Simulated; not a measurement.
# Where Br_i (6-fold void) puts its levels in the gap of SrBr2 (Pnma)

Charge states of Br_i (6-fold void) in SrBr2 (Pnma), set against the band edges. Model: a cell of 72 host atoms with 1 Br put in.

Calculated with an electronic-structure code; place-levels on PBEsol runs: charge-transition levels and formation energies with image-charge correction and potential alignment at the atomic sites; PAW set soft_1.

## 1. Starting point

The cell holds 73 atoms: 24 Sr and 49 Br. Its edges and angles: a = 11.228 Å, b = 14.057 Å, c = 15.403 Å, α = 90.0°, β = 90.0°, γ = 90.0°. It derives from SrBr2 (space group Pnma). Nearest the centre at fractional (0.824, 0.750, 0.296): Br73 at 0.00 Å, Br54 at 2.90 Å, Br58 at 2.92 Å, Br34 at 2.92 Å, Sr52 at 2.94 Å, Sr28 at 2.94 Å, Br57 at 3.15 Å, Br35 at 3.32 Å.

Screening for the image-charge correction: ε∞ = (3.26, 3.26, 3.29), ε0 = (6.43, 6.55, 6.35), from a response run on this crystal (DFPT, PBEsol) at that run's own cell.

The cell's shortest repeat is 11.2 Å.

## 2. The runs of each charge state

Levels follow from differences of total energies between charge states, each relaxed by itself.

Random displacements of about 0.05 Å break the site symmetry at the start, so that the relaxation can reach a distorted minimum if there is one. Forces are taken at one point at (¼, ¼, ¼). The cell holds 1 electron more than the neutral one, with a uniform background that keeps it neutral on the whole.

The sampling was tested on the host first: at the k-points planned (1x1x1 shifted 0.25 0.25 0.25) its energy lies 0.000 eV an atom from the dense-mesh value, under the bound of 0.02 eV set for this test; that bounds the host's error, not the defect's.

One of the inputs; charge, spin and start change from state to state.

qm1.relax/input.yaml reads:

```yaml
crystal:
  lattice:
    - [11.2283681, 0.0, 0.0]
    - [0.0, 14.05668842, 0.0]
    - [0.0, 0.0, 15.40337918]
  atoms:
    - { symbol: Sr, position: [0.83182333, 0.08333333, 0.06814248] }
    - { symbol: Sr, position: [0.16817667, 0.25, 0.43185752] }
[... 3 atom lines left out ...]
    - { symbol: Br, position: [0.60954394, 0.08333333, 0.1911886] }
[... 19 atom lines left out ...]
    - { symbol: Sr, position: [0.16817667, 0.58333333, 0.43185752] }
[... 1 atom line left out ...]
    - { symbol: Sr, position: [0.66817667, 0.58333333, 0.31814248] }
    - { symbol: Br, position: [0.39045606, 0.58333333, 0.3088114] }
    - { symbol: Br, position: [0.60954394, 0.41666667, 0.1911886] }
[... 3 atom lines left out ...]
    - { symbol: Br, position: [0.87508586, 0.58333333, 0.1900359] }
    - { symbol: Br, position: [0.89045606, 0.58333333, 0.4411886] }
[... 13 atom lines left out ...]
    - { symbol: Sr, position: [0.83182333, 0.75, 0.06814248] }
    - { symbol: Sr, position: [0.16817667, 0.91666667, 0.43185752] }
[... 1 atom line left out ...]
    - { symbol: Sr, position: [0.66817667, 0.91666667, 0.31814248] }
    - { symbol: Br, position: [0.39045606, 0.91666667, 0.3088114] }
    - { symbol: Br, position: [0.60954394, 0.75, 0.1911886] }
    - { symbol: Br, position: [0.12491414, 0.75, 0.3099641] }
    - { symbol: Br, position: [0.10954394, 0.75, 0.0588114] }
    - { symbol: Br, position: [0.62491414, 0.75, 0.4400359] }
    - { symbol: Br, position: [0.87508586, 0.91666667, 0.1900359] }
    - { symbol: Br, position: [0.89045606, 0.91666667, 0.4411886] }
[... 1 atom line left out ...]
    - { symbol: Sr, position: [0.83182333, 0.75, 0.56814248] }
[... 6 atom lines left out ...]
    - { symbol: Br, position: [0.10954394, 0.75, 0.5588114] }
[... 4 atom lines left out ...]
    - { symbol: Br, position: [0.824038, 0.75, 0.29641] }
  host:
    repeats: [1, 3, 2]
    atoms:
      - { symbol: Sr, position: [0.83182333, 0.25, 0.13628497] }
      - { symbol: Sr, position: [0.16817667, 0.75, 0.86371503] }
      # ... 10 more atoms of the perfect host
total_charge: -1
basis:
  ecutwfc: 420
  xc_grid: 2
hamiltonian:
  xc: pbesol
  pseudopotentials: { kind: paw, paw: { folder: soft_1 }, xc_functional: pbe }
kpoints:
  mp_grid: { grid: [1, 1, 1], shift: [0.25, 0.25, 0.25] }
scf:
  occupations: { method: fixed }
  max_iter: 80
output:
  forces: true
  charged_corrections:
    epsilon: [3.26, 3.26, 3.29]
    static_epsilon: [6.43, 6.55, 6.35]
    defect_position: [0.824038, 0.75, 0.29641]
relax:
  f_tol: 0.02
  max_steps: 80
  random_displacement: { amplitude: 0.05, seed: 942 }
checkpoint:
  write: "../qm1.relax.run"
  compress: false
  write_wavefunctions: true
  write_every: 100000
```

Launch:

```console
> dft run input.yaml --threads 8 --pin off --max-ram 15073MiB --backend cpu --events-out ev --progress --plain --runs-dir out
```

Defect states can disperse in a cell of this size, so the energy is taken again at a 2×2×2 shifted mesh, on the relaxed structure.

The run of this state that the levels use, under PBEsol:

qm1.point/input.yaml reads:

```yaml
crystal:
  checkpoint: "../qm1.relax.run"
  host: checkpoint
total_charge: -1
basis:
  ecutwfc: 420
  xc_grid: 2
hamiltonian:
  xc: pbesol
  pseudopotentials: { kind: paw, paw: { folder: soft_1 }, xc_functional: pbe }
kpoints:
  mp_grid: { grid: [2, 2, 2], shift: [0.5, 0.5, 0.5] }
scf:
  occupations: { method: fermi_dirac, width: 0.01 }
  max_iter: 80
output:
  forces: true
  eigenvalues: true
  charged_corrections:
    epsilon: [3.26, 3.26, 3.29]
    static_epsilon: [6.43, 6.55, 6.35]
    defect_position: [0.824038, 0.75, 0.29641]
  eigenstates: { localisation: true }
  populations: true
  band_densities: [{ bands: [v1, v1] }, { bands: [c1, c1] }]
  write_density: true
  write_potential: true
  volumetric_format: npy
checkpoint:
  read: "../qm1.relax.run"
  write: "../qm1.point.run"
  compress: false
  write_wavefunctions: false
  write_every: 100000
```

Relaxations under PBEsol at one point at (¼, ¼, ¼); times on 8 threads of Arm Neoverse N1, shared host:

```csv
charge,moment (μB),occupations,outcome,steps,largest displacement against the far atoms (Å),time
−1,0,fixed,converged,5,0.40,4.1 min
0,1,fixed,converged,8,0.66,14 min
+1,0,fixed,not converged,-,-,3.2 min
+1,0,fermi-dirac,converged,16,0.92,14 min
+1,2,fixed,converged,13,0.71,22 min
```

Single points under PBEsol at a 2×2×2 shifted mesh; times on 8 threads of Arm Neoverse N1, shared host:

```csv
charge,moment (μB),occupations,outcome,time
−1,0,fermi-dirac,converged,7.3 min
0,1,fermi-dirac,converged,13 min
+1,0,fermi-dirac,converged,6.5 min
+1,2,fermi-dirac,converged,10 min
```

Distances (Å) from Br73 to the nearest atoms after relaxation with PBEsol:

```csv
charge,moment (μB),1.,2.,3.,4.,5.,6.
−1,0,Sr 2.97,Sr 2.97,Sr 3.18,Br 3.27,Br 3.27,Br 3.36
0,1,Br 2.94,Sr 3.04,Sr 3.04,Br 3.23,Br 3.23,Br 3.28
+1,0,Br 2.49,Br 2.65,Br 3.15,Br 3.15,Sr 3.29,Sr 3.29
+1,2,Br 2.92,Br 3.03,Br 3.11,Br 3.13,Sr 3.21,Br 3.27
```

## 3. Levels against the band edges, PBEsol

A charged cell interacts with its images and the background, and its potential has another zero than the host's. place-levels removes the first by a point-charge model, screened by the static dielectric constant since the ions have relaxed around the charge, and the second by comparing potentials at atoms far from the defect.

The host is a run of the defect-free crystal in the same cutoffs, grids and k-points, so that basis and sampling errors cancel in part in the differences. The host is run in a cell of 12 atoms on a matching mesh. Its band edges are searched through the zone by a band path, so the gap is smaller than, or equal to, that on the mesh. Chemical potentials are energies per atom of Br (solid Br2 (Cmce)), run with the same functional and cutoff.

levels.point.yaml reads:

```yaml
host:
  run: host.point.run
states: [qm1.point.run, q0_M1.point.run, qp1.point.run, qp1_M2.point.run]
geometry_from:
  qm1.point.run: qm1.relax.run
  q0_M1.point.run: q0_M1.relax.run
  qp1.point.run: qp1.relax_smeared.run
  qp1_M2.point.run: qp1_M2.relax.run
  host.point.run: host.relax.run
chemical_potentials:
  Br:
    energy: -2736.484622
    dataset: "<sha256 of the dataset>"
epsilon: [3.26, 3.26, 3.29]
static_epsilon: [6.43, 6.55, 6.35]
vertical:
  - { from: qm1.point.run, to: qm1.point_neutral.run }
  - { from: qp1.point.run, to: qp1.point_neutral.run }
  - { from: qp1_M2.point.run, to: qp1_M2.point_neutral.run }
```

Launch:

```console
> dft place-levels levels.point.yaml -- --threads 8 --pin off --max-ram 15073MiB
```

Numbers of over 12 decimals in the logs are rounded to 6 here.

Output:

```text
[... repeated set-up lines and file paths are left out, and long positions are rounded to six places ...]
(+1/0) 0.494 eV above the valence edge, 3.930 eV under the conduction edge
(0/-1) 0.971 eV above the valence edge, 3.453 eV under the conduction edge
formation energy of charge +1: +0.655 eV with the Fermi level at the valence edge
formation energy of charge 0: +1.149 eV with the Fermi level at the valence edge
formation energy of charge -1: +2.119 eV with the Fermi level at the valence edge
vertical -1 to 0: no energy, since no alignment is typed
  the change from vertical[0].from (qm1.point.run) to vertical[0].to (qm1.point_neutral.run): by its potential at epsilon [3.26, 3.26, 3.29] it stands at 0.828 0.751 0.292, with an rms radius of about 4.2 Å (2.2 2.5 2.6 Å across the planes of the cell's [...]
vertical +1 to 0: no energy, since no alignment is typed
  the change from vertical[1].from (qp1.point.run) to vertical[1].to (qp1.point_neutral.run): by its spins about the atoms it stands at 0.868 0.750 0.355, with an rms radius of about 2.4 Å (2.0 0.8 1.0 Å across the planes of the cell's vectors); [...]
vertical +1 to 0: no energy, since no alignment is typed
  the change from vertical[2].from (qp1_M2.point.run) to vertical[2].to (qp1_M2.point_neutral.run): by its potential at epsilon [3.26, 3.26, 3.29] it stands at 0.864 0.737 0.353, with an rms radius of about 3.2 Å (2.0 1.8 1.8 Å across the planes of the cell's [...]
  edges by pbesol, gap 4.424 eV; the host is sampled to repeats of 35.98 Å
  the defect's cells are sampled to repeats of 35.98 Å, like sampling
  charge +1: -218057.8260 eV with its correction of +0.327 eV, at epsilon [6.43, 6.55, 6.35], aligned at sites: +0.0976 eV, mean over 53 atomic sites at or beyond 5.61 Å from the defect at [0.8240, 0.7500, 0.2964], with -0.028312 for the charge's moments and [...]
  charge 0: +0.000 eV for its dipole among its images, +0.000 omitted
  charge -1: -218050.6772 eV with its correction of +0.116 eV, at epsilon [6.43, 6.55, 6.35], aligned at sites: +0.1131 eV, mean over 53 atomic sites at or beyond 5.61 Å from the defect at [0.8240, 0.7500, 0.2964], with -0.030953 for the charge's moments and [...]
  charge +1: states[3] (qp1_M2.point.run) stands 0.459 eV higher, with a moment of 2.00 μB against 0.00
  of states[2] (qp1.point.run): it parts from the run at its places by a charge that spreads by about 2 Å along one vector (1.9 Å or more is wide), by the spins about the atoms, where the cell does not tell a trapped carrier from a band state. [...]
  of states[1] (q0_M1.point.run): its displacements don't fall off away from the defect: farther atoms stand 0.03 Å off the host's places. [...]
  of states[0] (qm1.point.run): it parts from the run at its places by a charge that spreads by about 2.2 Å along one vector (1.9 Å or more is wide), by its potential at epsilon [3.26, 3.26, 3.29], taken for that of held ions (one typed too small widens it), [...]
  of states[3] (qp1_M2.point.run): it parts from the run at its places by a charge that spreads by about 2 Å along one vector (1.9 Å or more is wide), by its potential at epsilon [3.26, 3.26, 3.29], taken for that of held ions (one typed too small widens it), [...]
  of vertical[0].from (qm1.point.run): it parts from the run at its places by a charge that spreads by about 2.2 Å along one vector (1.9 Å or more is wide), by its potential at epsilon [3.26, 3.26, 3.29], taken for that of held ions (one typed too small [...]
  vertical[0].to (qm1.point_neutral.run): levels filled in part (TS 0.017 eV): its energy is of no whole electron's
  of vertical[1].from (qp1.point.run): it parts from the run at its places by a charge that spreads by about 2 Å along one vector (1.9 Å or more is wide), by the spins about the atoms, where the cell does not tell a trapped carrier from a band state. [...]
  of vertical[2].from (qp1_M2.point.run): stability_check_not_made; [...]
  of vertical[2].to (qp1_M2.point_neutral.run): it set out from the moments of a save, which an earlier run chose (saved_moments_taken)
```

Wall time 0.84 s (8 threads of Arm Neoverse N1, shared host).

Levels between the charges placed, in eV above the valence top:

```csv
,gap (eV),(+1/0),(0/−1)
PBEsol,4.42,0.49,0.97
```

Corrections by state:

```csv
charge,moment (μB),image terms and alignment (eV),band filling (eV),ε used,"over the lowest of its charge, as the program ranks them, band filling apart (eV)"
+1,0.0,0.327,-,"principal values (6.35, 6.43, 6.55)",0.000
0,1.0,0.000,-,-,0.000
−1,0.0,0.116,-,"principal values (6.35, 6.43, 6.55)",0.000
+1,2.0,0.317,-,"principal values (6.35, 6.43, 6.55)",0.459
```

The charged structures listed were also run neutral, and place-levels reads from each pair, by the potential or the spins, how wide the charge is by which they differ; that can be the carrier of either run.

```csv
charge,rms radius (Å),spread where it is widest against the cell (Å),wide from (Å),reading
+1,2.4,2.00,1.94,wide
−1,4.2,2.19,1.94,wide
```

The neutral runs of these pairs need not share the spin of the lowest neutral state, and very wide values only mean spread over the cell.

From the program's caveats on the states, each cut to its opening words:

- charge +1: it parts from the run at its places by a charge that spreads by about 2 Å along one vector (1.9 Å or more is wide), by the spins about the atoms, where the [...]
- charge 0 (1 μB): its displacements don't fall off away from the defect: farther atoms stand 0.03 Å off the host's places
- charge 0 (1 μB), +1 (2 μB): flagged: stability check not made
- charge −1: it parts from the run at its places by a charge that spreads by about 2.2 Å along one vector (1.9 Å or more is wide), by its potential at epsilon [3.26, 3.26, [...]
- charge +1 (2 μB): it parts from the run at its places by a charge that spreads by about 2 Å along one vector (1.9 Å or more is wide), by its potential at epsilon [3.26, 3.26, [...]

The host's formation energy from the elements is -2.143 eV per atom; it sets how far the chemical potentials can move.

Limit set by the element alone; other compounds of these elements are not counted. Chemical potentials from the elements' reference states: Br 0.00 eV, Sr -6.43 eV. Formation energy by charge state (Br-rich; gap 4.42 eV):

```csv
charge,at valence top (eV),at conduction bottom (eV),correction included (eV)
+1,0.65,5.08,0.33
0,1.15,1.15,0.00
−1,2.12,-2.30,0.12
```

(Fermi level (eV), lowest formation energy (eV)): (0.00, 0.65), (0.40, 1.06), (0.80, 1.15), (1.21, 0.91), (1.61, 0.51), (2.01, 0.11), (2.41, -0.30), (2.82, -0.70), (3.22, -1.10), (3.62, -1.50), (4.02, -1.90), (4.42, -2.30)

Limit set by the element alone; other compounds of these elements are not counted. Chemical potentials from the elements' reference states: Sr 0.00 eV, Br -3.21 eV. Formation energies (Sr-rich), with the Fermi level at the valence top and at the conduction bottom (gap 4.42 eV):

```csv
charge,at valence top (eV),at conduction bottom (eV),correction included (eV)
+1,3.87,8.29,0.33
0,4.36,4.36,0.00
−1,5.33,0.91,0.12
```

```csv
Fermi level (eV),lowest formation energy (eV)
0.00,3.87
0.40,4.27
0.80,4.36
1.21,4.13
1.61,3.73
2.01,3.32
2.41,2.92
2.82,2.52
3.22,2.11
3.62,1.71
4.02,1.31
4.42,0.91
```

## 4. A changed set-up

The levels are placed again with one choice changed, to see how much they rest on it.

levels.try0.yaml is levels.point.yaml with these lines changed:

```diff
-epsilon: [3.26, 3.26, 3.29]
-static_epsilon: [6.43, 6.55, 6.35]
+epsilon: 500.0
+static_epsilon: 500.0
```

Launch:

```console
> dft place-levels levels.try0.yaml -- --threads 8 --pin off --max-ram 15073MiB
```

Output:

```text
(+1/0) 0.647 eV above the valence edge, 3.777 eV under the conduction edge
(0/-1) 0.816 eV above the valence edge, 3.607 eV under the conduction edge
formation energy of charge +1: +0.502 eV with the Fermi level at the valence edge
formation energy of charge 0: +1.149 eV with the Fermi level at the valence edge
formation energy of charge -1: +1.965 eV with the Fermi level at the valence edge
vertical -1 to 0: no energy, since no alignment is typed
vertical +1 to 0: no energy, since no alignment is typed
vertical +1 to 0: no energy, since no alignment is typed
  edges by pbesol, gap 4.424 eV; the host is sampled to repeats of 35.98 Å
[... the lines on each state left out ...]
```

Run time: 0.81 s. Hardware: 8 threads of Arm Neoverse N1, shared host.

The change: a very large dielectric constant, which removes the point-charge term and changes the alignment.

Levels in eV above the valence top; the changed ones are not the defect's:

```csv
,gap (eV),(+1/0),(0/−1)
changed,4.42,0.65,0.82
as set up,4.42,0.49,0.97
```

The largest shift is 0.15 eV.

## 5. Results

| Property | Result |
| --- | --- |
| gap of the host | 4.42 eV (PBEsol) |
| level (plus 1/0) | 0.49 eV above the valence top |
| level (0/minus 1) | 0.97 eV above the valence top |
| lowest of the charges placed, just above the valence top (0.02 eV) | +1 |
| lowest of the charges placed, just below the conduction bottom (0.02 eV) | −1 |
| lowest formation energy at mid-gap of the charges run, Br-rich | -0.09 eV |
| lowest formation energy at mid-gap of the charges run, Sr-rich | 3.12 eV |

In words: Of the charges placed (−1, 0 and +1), the lowest changes at 0.49 eV (+1/0) and 0.97 eV (0/−1) above the valence top, in a gap of 4.42 eV. Charges above +1 and below −1 were not placed, so these runs say nothing of levels that involve them. States placed: +1 at 0 μB and 2 μB; 0 at 1 μB; −1 at 0 μB. Other spin states or structures, where not listed, weren't placed. At charge +1 the atom put in ends up to 0.9 Å from its starting place, so the name tells the start alone and the levels can join different sites. Limits: PBEsol makes the gap too small and tends to spread out bound carriers.

[Logs are printed without paths, hosts, clocks, repeated set-up lines and the standing remarks that a program may print on its own settings, such as how far it seeks lower states.]

[Hosts, paths, dates, database ids (printed as entryN), source tags and the programs' standing remarks are cut or masked in the printed files.]

[Where a table of states has a column of steps, it counts the stored structures, which are thinned; the runs took as many ionic steps or more.]

[A defect's name tells the site on which it was built; relaxed atoms can leave that site.]

[For some hosts the program warned that the k-mesh of the response run may be too coarse for force constants and the static dielectric constant; such warnings are not shown here.]
